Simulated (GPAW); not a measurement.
Computed F K edges (GPAW, LDA, full core hole (charged cell), supercells with 6.3 to 7.1 Å between holes, Gaussian full width 0.9 eV up to 4 eV, rising linearly to 3.5 eV at 25 eV) of these absorbers are given in random order:
A. KCaF3 (Pm-3m): 2 Ca at 2.24 Å (linear, site symmetry 4/mmm)
B. Ca2NF (R-3m): 6 Ca at 2.63 Å (octahedral, site symmetry -3m)

Energy from 679.6 eV of photon energy (total-energy differences plus the lowest empty eigenvalue of the charged cell, less 9.9 eV, the free-atom term for the hole's spin); mean of 1 over the first 20 eV. In the free atom LDA prices this hole about 5 eV below PBE, which is itself good to a few eV.

| E (eV) | spectrum 1 | spectrum 2 |
| --- | --- | --- |
| -2.0 | 0.00 | 0.00 |
| -1.0 | 0.00 | 0.00 |
| 0.0 | 0.00 | 0.01 |
| 1.0 | 0.13 | 0.19 |
| 2.0 | 1.90 | 1.23 |
| 3.0 | 2.18 | 2.98 |
| 4.0 | 1.81 | 0.78 |
| 5.0 | 0.86 | 2.02 |
| 6.0 | 1.02 | 1.51 |
| 7.0 | 1.04 | 0.62 |
| 8.0 | 0.82 | 0.78 |
| 9.0 | 0.75 | 0.92 |
| 10.0 | 0.49 | 0.62 |
| 11.0 | 0.34 | 0.43 |
| 12.0 | 0.38 | 0.56 |
| 13.0 | 0.60 | 1.01 |
| 14.0 | 0.64 | 1.47 |
| 15.0 | 0.52 | 1.36 |
| 16.0 | 0.62 | 0.97 |
| 17.0 | 0.92 | 0.72 |
| 18.0 | 1.33 | 0.64 |
| 19.0 | 1.80 | 0.72 |
| 20.0 | 2.03 | 0.95 |
| 21.0 | 1.84 | 1.23 |
| 22.0 | 1.41 | 1.43 |
| 23.0 | 0.96 | 1.47 |
| 24.0 | 0.64 | 1.44 |
| 25.0 | 0.47 | 1.44 |
| 26.0 | 0.45 | 1.45 |
| 27.0 | 0.55 | 1.40 |
| 28.0 | 0.69 | 1.30 |
| 29.0 | 0.79 | 1.19 |

**Question.** Which spectrum belongs to which crystal?

Spectrum 1 is B (rising edge 681.1 eV, maxima 2.0 eV (2.33) and 3.0 eV (2.31) above its zero). Spectrum 2 is A (rising edge 681.3 eV, maxima 2.9 eV (3.04) and 5.4 eV (2.47) above its zero). After the best relative shift (up to 4 eV allowed) the shapes differ by 51 % r.m.s. (of the curve's own r.m.s. level). Between 0 and 20 eV on the axis shown, they part most near 5.4 eV, where KCaF3 (Pm-3m) is higher by 1.6. The rising edges coincide within 0.3 eV.

 Lifetime broadening is put in by hand, and intensities beyond about 20 eV depend on it. Meshes are coarse enough for small ripples in KCaF3 (Pm-3m) and Ca2NF (R-3m). Some cells keep the holes under 6.5 Å apart, so shapes are probably not fully converged. The structures are entries of the Materials Project (computed), used as given.

Wall times in the study that this comes from, which may hold more runs than are used here (GPAW, LDA, cutoff 500 eV), on shared hosts:

| run | formula | atoms | k-mesh | spectrum's k-mesh | empty bands | core hole | hardware | wall time |
| --- | --- | --- | --- | --- | --- | --- | --- | --- |
| SCF | Ca2NF | 4 | 8×8×8 | – | – | – | 4 MPI ranks of Arm Neoverse V2 | 36 s |
| SCF | Ca2NF | 16 | 3×3×3 | – | – | – | 4 MPI ranks of Arm Neoverse V2 | 46 s |
| core-level spectrum | Ca2NF | 16 | 3×3×3 | 4×4×4 | 153 | FCH | 4 MPI ranks of Arm Neoverse V2 | 4.8 min |
| SCF | KCaF3 | 5 | 6×6×6 | – | – | – | 4 MPI ranks of Intel Xeon 6975P-C (Granite Rapids) | 8.5 s |
| SCF | KCaF3 | 10 | 4×4×4 | – | – | – | 4 MPI ranks of Intel Xeon 6975P-C (Granite Rapids) | 18 s |
| core-level spectrum | KCaF3 | 10 | 4×4×4 | 5×5×5 | 110 | FCH | 4 MPI ranks of Intel Xeon 6975P-C (Granite Rapids) | 47 s |

[Hosts, paths, dates, database ids (printed as entryN), source tags and the programs' standing remarks are cut or masked in the printed files.]
